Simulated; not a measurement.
# Ti_Al in AlP (F-43m), charge 0, part 2 of 2

One charge state (0) of a substitutional impurity in AlP (F-43m), run in a cell of 64 host atoms with 1 Al taken out and 1 Ti put in.

Plane-wave PAW DFT, HSE06; relaxation and single points of a defect supercell.

So far: The starting structure; Relaxation, HSE06.

In doubt: a hybrid run on one k-point (step 3), which bears on gaps, levels and energies.

## Step 3: Levels and charges at this geometry

Level of this step: plane-wave PAW DFT, HSE06; single point of a neutral defect supercell on the structure relaxed with HSE06.

This run also reports how far each state near the gap is spread, and the spin density at the nuclei.

q0_M1.point/input.yaml

```yaml
crystal:
  checkpoint: "../q0_M1.relax_smeared.run"
  host: checkpoint
basis:
  ecutwfc: 420
  xc_grid: 2
hamiltonian:
  xc: hse06
kpoints:
  mp_grid: { grid: [1, 1, 1] }
magnetization:
  spin_polarized: true
  initial_magnetization: 1
  spin_locking: { lock_magnetization: hard }
scf:
  occupations: { method: fermi_dirac, width: 0.01 }
  max_iter: 100
output:
  forces: true
  eigenvalues: true
  charged_corrections:
    epsilon: 8.28
    static_epsilon: 10.4
    defect_position: [0.5, 0.5, 0.5]
  eigenstates: { localisation: true }
  populations: true
  efg: {}
  write_density: true
  write_potential: true
  volumetric_format: npy
checkpoint:
  read: "../q0_M1.relax_smeared.run"
  write: "../q0_M1.point.run"
  compress: false
  write_wavefunctions: false
  write_every: 100000
```

Started as:

```bash
dft run input.yaml --threads 4 --pin off --max-ram 11304MiB --backend cpu --events-out ev --progress --plain --runs-dir out
```

Numbers of over 12 decimals in the logs are rounded to 6 here.

Output:

```text
[...]
crystal.checkpoint: the structure is that of <dir>, a `relax` run, at its step 6: its result, under hse06 at a charge of 0 e; 64 atoms read, 1 with a starting moment; crystal.structure_sha256 for this input is
[...]
Crystal: 64 atoms, lattice volume = 1283.479 Å³
Basis set: ecut = 420 eV, 25173 PW (Γ), exchange–correlation on 150×150×150 points (8 copies of the dense FFT grid, shifted against one another)
Bands: 197, of which v1, the nominal top of the filled ones, is band 133 counted from 1 (132 counted from 0)
Symmetry: 1 space group operations
[...]
k-points: 1
[...]
Stability of the state it starts from, as read at its close in the collinear treatment: not read, because the functional holds exact exchange (a hybrid, or Hartree-Fock), whose exchange loop this test does not read (fock_operator); its run was given moments
[...]
Frozen-core exchange: fock
[...]
SCF iter   2: F=-43411.884329 eV  HF=-43411.884329 eV  |F-HF|=1.46e-11  |Δ(HF+E_count)|=  7.28e-12  Δρ=9.01e-8 (↑9.01e-8 ↓1.18e-8)  dr2=4.97e-11  dr2_m=2.71e-11  M=1.000 μB ∫|m|=1.260 μB  ethr=4.10e-12 (applied; sched 1.00e-12)  ⟨swp⟩=2.0  Hψ=659  notcnv=0
SCF 1 converged in 2 iterations: F = -43411.884329 eV  dr2 = 4.97e-11
[...]
hybrid outer 1: dexx = +3.001e-11 eV, tail = 2.18e-10 eV
[...]
SCF iter   1: F=—  HF=-43411.884329 eV  |F-HF|=—  |Δ(HF+E_count)|=         —  Δρ=1.11e-7 (↑1.11e-7 ↓1.48e-8)  dr2=8.45e-11  dr2_m=3.97e-11  M=1.000 μB ∫|m|=1.260 μB  β_m=0.30  ethr=6.27e-12 (applied; sched 1.00e-12)  ⟨swp⟩=16.5  Hψ=1010  notcnv=0
SCF iter   2: F=-43411.884329 eV  HF=-43411.884329 eV  |F-HF|=7.28e-12  |Δ(HF+E_count)|=    0.00e0  Δρ=9.26e-8 (↑9.26e-8 ↓1.30e-8)  dr2=4.94e-11  dr2_m=2.96e-11  M=1.000 μB ∫|m|=1.260 μB  ethr=4.10e-12 (applied; sched 1.00e-12)  ⟨swp⟩=2.0  Hψ=659  notcnv=0
SCF 2 converged in 2 iterations: F = -43411.884329 eV  dr2 = 4.94e-11
[...]
SCF iter   1: F=—  HF=-43411.884329 eV  |F-HF|=—  |Δ(HF+E_count)|=         —  Δρ=1.11e-7 (↑1.11e-7 ↓1.62e-8)  dr2=8.35e-11  dr2_m=4.12e-11  M=1.000 μB ∫|m|=1.260 μB  β_m=0.30  ethr=6.30e-12 (applied; sched 1.00e-12)  ⟨swp⟩=17.0  Hψ=1012  notcnv=0
SCF iter   2: F=-43411.884329 eV  HF=-43411.884329 eV  |F-HF|=7.28e-12  |Δ(HF+E_count)|=  2.91e-11  Δρ=9.07e-8 (↑9.07e-8 ↓1.46e-8)  dr2=4.72e-11  dr2_m=2.92e-11  M=1.000 μB ∫|m|=1.260 μB  ethr=4.10e-12 (applied; sched 1.00e-12)  ⟨swp⟩=2.0  Hψ=659  notcnv=0
SCF 3 converged in 2 iterations: F = -43411.884329 eV  dr2 = 4.72e-11
[...]
SCF iter   1: F=—  HF=-43411.884329 eV  |F-HF|=—  |Δ(HF+E_count)|=         —  Δρ=1.07e-7 (↑1.07e-7 ↓1.81e-8)  dr2=8.22e-11  dr2_m=3.93e-11  M=1.000 μB ∫|m|=1.260 μB  β_m=0.30  ethr=6.26e-12 (applied; sched 1.00e-12)  ⟨swp⟩=16.5  Hψ=1008  notcnv=0
SCF iter   2: F=-43411.884329 eV  HF=-43411.884329 eV  |F-HF|=1.46e-11  |Δ(HF+E_count)|=  1.46e-11  Δρ=8.63e-8 (↑8.63e-8 ↓1.53e-8)  dr2=4.48e-11  dr2_m=2.70e-11  M=1.000 μB ∫|m|=1.260 μB  ethr=4.10e-12 (applied; sched 1.00e-12)  ⟨swp⟩=2.0  Hψ=659  notcnv=0
SCF 4 converged in 2 iterations: F = -43411.884329 eV  dr2 = 4.48e-11
[...]
Magnetization: 1.0000 μB (133.0000 up, 132.0000 down)
Absolute magnetization: 1.2546 μB (∫|ρ↑−ρ↓|, with the PAW one-centre terms)
[...]
Per-site moments (μB) at R_I (Å): [(-1.8531612366378043e-5, 0.970171), (2.986767890378507e-5, 0.969968), (-6.81064536683655e-5, 0.969524), [... 61 left out ...]
Free energy (F): -43411.884329 eV
[...]
Internal energy: -43411.884329 eV  (E = F + TS)
E sigma→0 (E₀):  -43411.884329 eV
Fermi energy:    6.152771 (↑ 6.153130, ↓ 5.886607) eV
[...]
--- Forces (eV/Å), atoms counted from 1 ---
  atom   1  Al    -0.00217426    -0.00114493    -0.00061292
  atom   2  Al    -0.00014909     0.00110084     0.00056888
  [... 5 atoms left out ...]
  atom   8  P      0.00167845    -0.00308587     0.00027131
  [... 10 atoms left out ...]
  atom  19  Al     0.00067060     0.00303854     0.00239609
  [... 7 atoms left out ...]
  atom  27  Al     0.00155693    -0.00076330    -0.00160819
  [... 3 atoms left out ...]
  atom  31  P     -0.00062877     0.00112319    -0.00034091
  [... 10 atoms left out ...]
  atom  42  Al    -0.00110218    -0.00082001     0.00160013
  [... 3 atoms left out ...]
  atom  46  P     -0.00022432    -0.00158742    -0.00135365
  [... 4 atoms left out ...]
  atom  51  Al    -0.00145766     0.00290756    -0.00309851
  [... 1 atom left out ...]
  atom  53  P      0.00063320    -0.00172495     0.00356690
  [... 3 atoms left out ...]
  atom  57  Ti     0.00304933     0.00368877    -0.00045081
  [... 1 atom left out ...]
  atom  59  Al     0.00136082     0.00114080     0.00152474
  [... 5 atoms left out ...]
  max |Σ_I F_I| component: 1.55e-5 eV/Å
--- PAW observables at the nuclei: V_zz in 10²¹ V/m², potentials from the cell's mean, atoms counted from 1 ---
  [... 14 lines on atoms farther from the defect left out ...]
  atom   8  P  V_zz =    -2.840744   η = 0.1394   by run symmetry: allowed
            electrostatic potential = -1493.745023 V   contact ρ = 15998.445126 e/Å³   contact ρ_s (e/Å³): all electrons -0.182315, valence -0.173981
  [... 20 lines on atoms farther from the defect left out ...]
  atom  19  Al V_zz =    +0.340954   η = 0.4870   by run symmetry: allowed
[...]
atom  27  Al V_zz =    +0.336959   η = 0.4775   by run symmetry: allowed
[...]
atom  31  P  V_zz =    -2.831084   η = 0.1397   by run symmetry: allowed
[...]
atom  42  Al V_zz =    -0.243227   η = 0.4041   by run symmetry: allowed
[...]
atom  46  P  V_zz =    -2.829457   η = 0.1393   by run symmetry: allowed
[...]
atom  51  Al V_zz =    +0.341421   η = 0.4771   by run symmetry: allowed
[...]
atom  53  P  V_zz =    -2.835615   η = 0.1400   by run symmetry: allowed
[...]
atom  57  Ti V_zz =    +6.266748   η = 0.0002   by run symmetry: allowed
[...]
atom  59  Al V_zz =    +0.333890   η = 0.4756   by run symmetry: allowed
[...]
--- Band table (eV) ---
[...]
--- Löwdin populations: 64 sites ---
  site symbol       q [e]    m [muB]
     0     Al      2.5558    -0.0000
     1     Al      2.5555     0.0000
  [... 5 atoms left out ...]
     7      P      5.4666    -0.0332
  [... 10 atoms left out ...]
    18     Al      2.5669     0.0001
  [... 7 atoms left out ...]
    26     Al      2.5668     0.0001
  [... 3 atoms left out ...]
    30      P      5.4665    -0.0331
  [... 10 atoms left out ...]
    41     Al      2.5744     0.0106
  [... 3 atoms left out ...]
    45      P      5.4665    -0.0331
  [... 4 atoms left out ...]
    50     Al      2.5669     0.0001
  [... 1 atom left out ...]
    52      P      5.4666    -0.0331
  [... 3 atoms left out ...]
    56     Ti     11.0490     1.0260
  [... 1 atom left out ...]
    58     Al      2.5668     0.0001
  [... 5 atoms left out ...]
  spilling = 0.007627 (of n_electrons = 265.000000)
```

The job ended after 4.2 min (4 threads of Arm Neoverse V1, shared host; peak memory 2.7 GiB; 16 min of CPU time).

In the SCF lines HF is the Harris–Foulkes energy and dr2 the Hartree energy of the density residual, in eV; the loop may stop once dr2 is under the threshold and the program's other checks hold. Hψ counts applications of the Hamiltonian.

States next to the filling edge at the first k-point, on the run's own zero (eigenstates.tsv). The participation number counts the atoms that a state is spread over, of 64; bands count from 0.

```csv
spin,band,energy (eV),occupation,participation,largest share on,share
down,126,4.008,1.00,23.6,Ti57,0.10
down,127,4.008,1.00,23.6,Ti57,0.10
down,128,4.042,1.00,25.5,Ti57,0.09
down,129,4.747,1.00,49.1,P21,0.03
down,130,4.747,1.00,49.1,P16,0.03
down,131,4.757,1.00,49.6,P24,0.03
down,132,7.016,0.00,56.9,Ti57,0.05
down,133,7.027,0.00,56.9,Ti57,0.05
down,134,7.027,0.00,56.9,Ti57,0.05
down,135,7.587,0.00,5.9,Ti57,0.40
down,136,7.901,0.00,29.7,Ti57,0.14
up,127,3.970,1.00,44.4,P8,0.04
up,128,4.022,1.00,26.3,Ti57,0.10
up,129,4.735,1.00,48.6,P23,0.03
up,130,4.735,1.00,48.6,P40,0.03
up,131,4.752,1.00,49.4,P24,0.03
up,132,5.322,1.00,2.4,Ti57,0.64
up,133,6.993,0.00,50.7,Ti57,0.07
up,134,6.993,0.00,50.7,Ti57,0.07
up,135,7.004,0.00,55.1,Ti57,0.05
up,136,7.303,0.00,3.4,Ti57,0.53
up,137,8.065,0.00,6.0,Ti57,0.39
```

Under HSE06 at the zone centre alone, the highest filled state is spin up, spread over 2 of 64 atoms, and the lowest empty one, 1.67 eV above it, is spin up, spread over 51 of 64 atoms.

Löwdin populations of the atoms near the centre, and their excess over far atoms of the same element, which can also hold differences between inequivalent host sites (the log counts sites from 0):

```csv
atom,distance from the centre (Å),electrons,excess
Ti57,0.01,11.049,-
P46,2.42,5.466,0.089
P31,2.42,5.466,0.089
P8,2.42,5.467,0.089
P53,2.43,5.467,0.089
Al27,3.84,2.567,0.010
Al59,3.85,2.567,0.010
Al19,3.85,2.567,0.010
```

The largest moments in the atoms' spheres: Ti57 0.76, P8 -0.01, P53 -0.01, P31 -0.01, P46 -0.01, Al44 0.00 μB.

Isotropic hyperfine couplings from the contact spin densities (Fermi contact term with core polarisation, no dipolar part), the largest:

```csv
atom,isotope,distance from the centre (Å),contact spin density (e/Å³),A (MHz)
P46,31P,2.42,-0.183,-49.1
P31,31P,2.42,-0.183,-49.1
P53,31P,2.43,-0.182,-49.0
P8,31P,2.42,-0.182,-48.9
Al44,27Al,3.87,0.135,23.3
Al28,27Al,3.87,0.135,23.3
Al42,27Al,3.86,0.135,23.3
Al58,27Al,3.87,0.135,23.2
Al50,27Al,3.87,0.134,23.2
Al34,27Al,3.87,0.134,23.2
```

Spin density in the ac plane at fractional y = 0.500, through the centre, with atoms of Al and Ti within 0.45 Å of it.

Ten even steps from '_' (0.00 e/Å³) to '@' (0.64 e/Å³), each cell a mean:
```
______________________________________________________________
______________________________________________________________
______________________________________________________________
______________________________________________________________
______________________________________________________________
______________________________________________________________
______________________________________________________________
______________________________________________________________
______________________________________________________________
______________________________::..____________________________
____________________________..%%++____________________________
________________________..==%%@@@@##::________________________
________________________..::==@@##--..________________________
____________________________..++--____________________________
______________________________..______________________________
______________________________________________________________
______________________________________________________________
______________________________________________________________
______________________________________________________________
______________________________________________________________
______________________________________________________________
______________________________________________________________
______________________________________________________________
______________________________________________________________
```
Columns run along a (10.9 Å), rows up along c (10.9 Å). Atoms in or near the plane, at fractional coordinates: Al at (0.00, 0.00), Al at (0.25, 0.25), Al at (0.00, 0.50), Al at (0.25, 0.75), Al at (0.50, 0.00), Al at (0.75, 0.25), Ti at (0.50, 0.50), Al at (0.75, 0.75).

Electrostatic potential energy in the ac plane at fractional y = 0.500, through the centre, with atoms of Al and Ti within 0.45 Å of it. With pseudopotentials it is smooth inside the atoms' cores, unlike the true potential.

Ten even steps from '0' (-13 eV) to '9' (10 eV), each cell a mean:
```
3126899999997213205899999998512
1358999999998631247899999998742
7788899889888877788889888988887
9999886556788999999887555788999
9999851111589999999873111378999
9999731451279999999851353058999
9999730330379999999861132168999
9999863113689999999875212578999
8898888778889988889988777888898
5678899999998754468899999998875
1147999999987300005899999998620
5216899999986000003799999998404
3126899999986100004799999998512
1358999999998520136899999998742
7788898889998877778899888988887
9999886556889999999987555788999
9999851111589999999873011378999
9999731451279999999850353058999
9999731330379999999861132168999
9999863113689999999875212578999
8898888778888988898888777888898
5678899999988765568899999998875
1147999999997411126899999998621
5216899999987125404899999998404
```
Columns run along a (10.9 Å; values clipped at the 3rd and 97th percentile), rows up along c (10.9 Å). Atoms in or near the plane, at fractional coordinates: Al at (0.00, 0.00), Al at (0.25, 0.25), Al at (0.00, 0.50), Al at (0.25, 0.75), Al at (0.50, 0.00), Al at (0.75, 0.25), Ti at (0.50, 0.50), Al at (0.75, 0.75).

Valence density in the ac plane at fractional y = 0.500, through the centre, with atoms of Al and Ti within 0.45 Å of it. It is the smooth field of the valence electrons, not physical close to the nuclei.

Values in e/Å³, 13 rows by 16 columns, each cell a mean:
```
0.1 0.2 0.1 0.0 0.0 0.1 0.2 0.2 0.1 0.2 0.1 0.0 0.0 0.1 0.2 0.2
0.1 0.2 0.2 0.1 0.1 0.2 0.2 0.1 0.1 0.2 0.2 0.1 0.1 0.2 0.2 0.1
0.0 0.1 0.2 0.2 0.1 0.2 0.1 0.1 0.0 0.1 0.2 0.2 0.1 0.2 0.1 0.1
0.0 0.1 0.2 0.1 0.1 0.2 0.1 0.0 0.0 0.1 0.2 0.1 0.1 0.2 0.1 0.0
0.1 0.2 0.2 0.2 0.2 0.2 0.2 0.1 0.1 0.1 0.2 0.2 0.2 0.2 0.2 0.1
0.2 0.2 0.1 0.1 0.1 0.1 0.2 1.4 2.0 0.3 0.1 0.1 0.1 0.1 0.2 0.2
0.1 0.2 0.1 0.0 0.0 0.1 0.3 5.0 7.0 0.8 0.1 0.0 0.0 0.1 0.2 0.1
0.2 0.2 0.2 0.1 0.1 0.1 0.2 0.6 0.9 0.2 0.1 0.1 0.1 0.1 0.2 0.2
0.1 0.1 0.2 0.2 0.2 0.2 0.1 0.1 0.1 0.1 0.2 0.2 0.2 0.2 0.2 0.1
0.0 0.1 0.2 0.1 0.1 0.2 0.1 0.0 0.0 0.1 0.2 0.1 0.1 0.2 0.1 0.0
0.1 0.1 0.2 0.2 0.2 0.2 0.1 0.1 0.1 0.1 0.2 0.2 0.2 0.2 0.1 0.1
0.2 0.2 0.2 0.1 0.1 0.2 0.2 0.2 0.2 0.2 0.2 0.1 0.1 0.2 0.2 0.2
0.1 0.2 0.1 0.0 0.0 0.1 0.2 0.1 0.1 0.2 0.1 0.0 0.0 0.1 0.2 0.1
```
Columns run along a (10.9 Å), rows up along c (10.9 Å). Atoms in or near the plane, at fractional coordinates: Al at (0.00, 0.00), Al at (0.25, 0.25), Al at (0.00, 0.50), Al at (0.25, 0.75), Al at (0.50, 0.00), Al at (0.75, 0.25), Ti at (0.50, 0.50), Al at (0.75, 0.75).

From the caveats of place-levels on the HSE06 run of this state at the zone centre alone, each cut to its opening words:

- charge 0 (1 μB): its energy less the host's errs by more the larger the cell: their exchange is not summed between the same points
- charge 0 (1 μB): its only k-point is the zone centre, where a defect's energies can be off by tenths of an eV or more
- charge 0 (1 μB): flagged: stability check not made

## Step 4: Results

- charge: 0
- total moment: 1.00 μB, locked in the input
- energy gained in the first finished relaxation of this state as set up: 1.08 eV, from the randomly displaced start
- largest displacement from the ideal sites: 0.08 Å
- neighbours of Ti57: P 2.42, P 2.42, P 2.42, P 2.42, Al 3.85, Al 3.85, Al 3.85, Al 3.85, Al 3.87, Al 3.87, Al 3.87, Al 3.87, Al 3.87, Al 3.87 Å
- move of Ti57 off its site: 0.00 Å
- highest filled state at the first k-point: spin up, spread over 2 of 64 atoms
- lowest empty state at the first k-point: 1.67 eV above it, spin up, spread over 51 of 64 atoms
- largest moment in an atom's sphere: 0.76 μB on Ti57
- largest contact hyperfine coupling: -49 MHz (31P, P46)

**Reading.** At charge 0 the cell relaxes by 1.08 eV from its start (a figure that depends in part on that start) in its first finished relaxation; after the last one (HSE06) atoms stand up to 0.08 Å from the ideal sites; at the first k-point the highest filled state is spread over 2 of 64 atoms and the lowest empty one lies 1.67 eV above it. place-levels (HSE06) holds charge 0 at 1 μB. The energy fell by 1.083 eV from the randomly displaced start; against the sites as typed, P8 ends farthest off, by 0.08 Å, once the mean shift is taken out. What this leaves open: sampling at the zone centre alone can move energies of charged and open-shell states by tenths of an eV or more in cells of this size.

[Logs are printed without paths, hosts, clocks, repeated set-up lines and the standing remarks that a program may print on its own settings, such as how far it seeks lower states.]

[Hosts, paths, dates, database ids (printed as entryN), source tags and the programs' standing remarks are cut or masked in the printed files.]

[A defect's name tells the site on which it was built; relaxed atoms can leave that site.]

[For some hosts the program warned that the k-mesh of the response run may be too coarse for force constants and the static dielectric constant; such warnings are not shown here.]
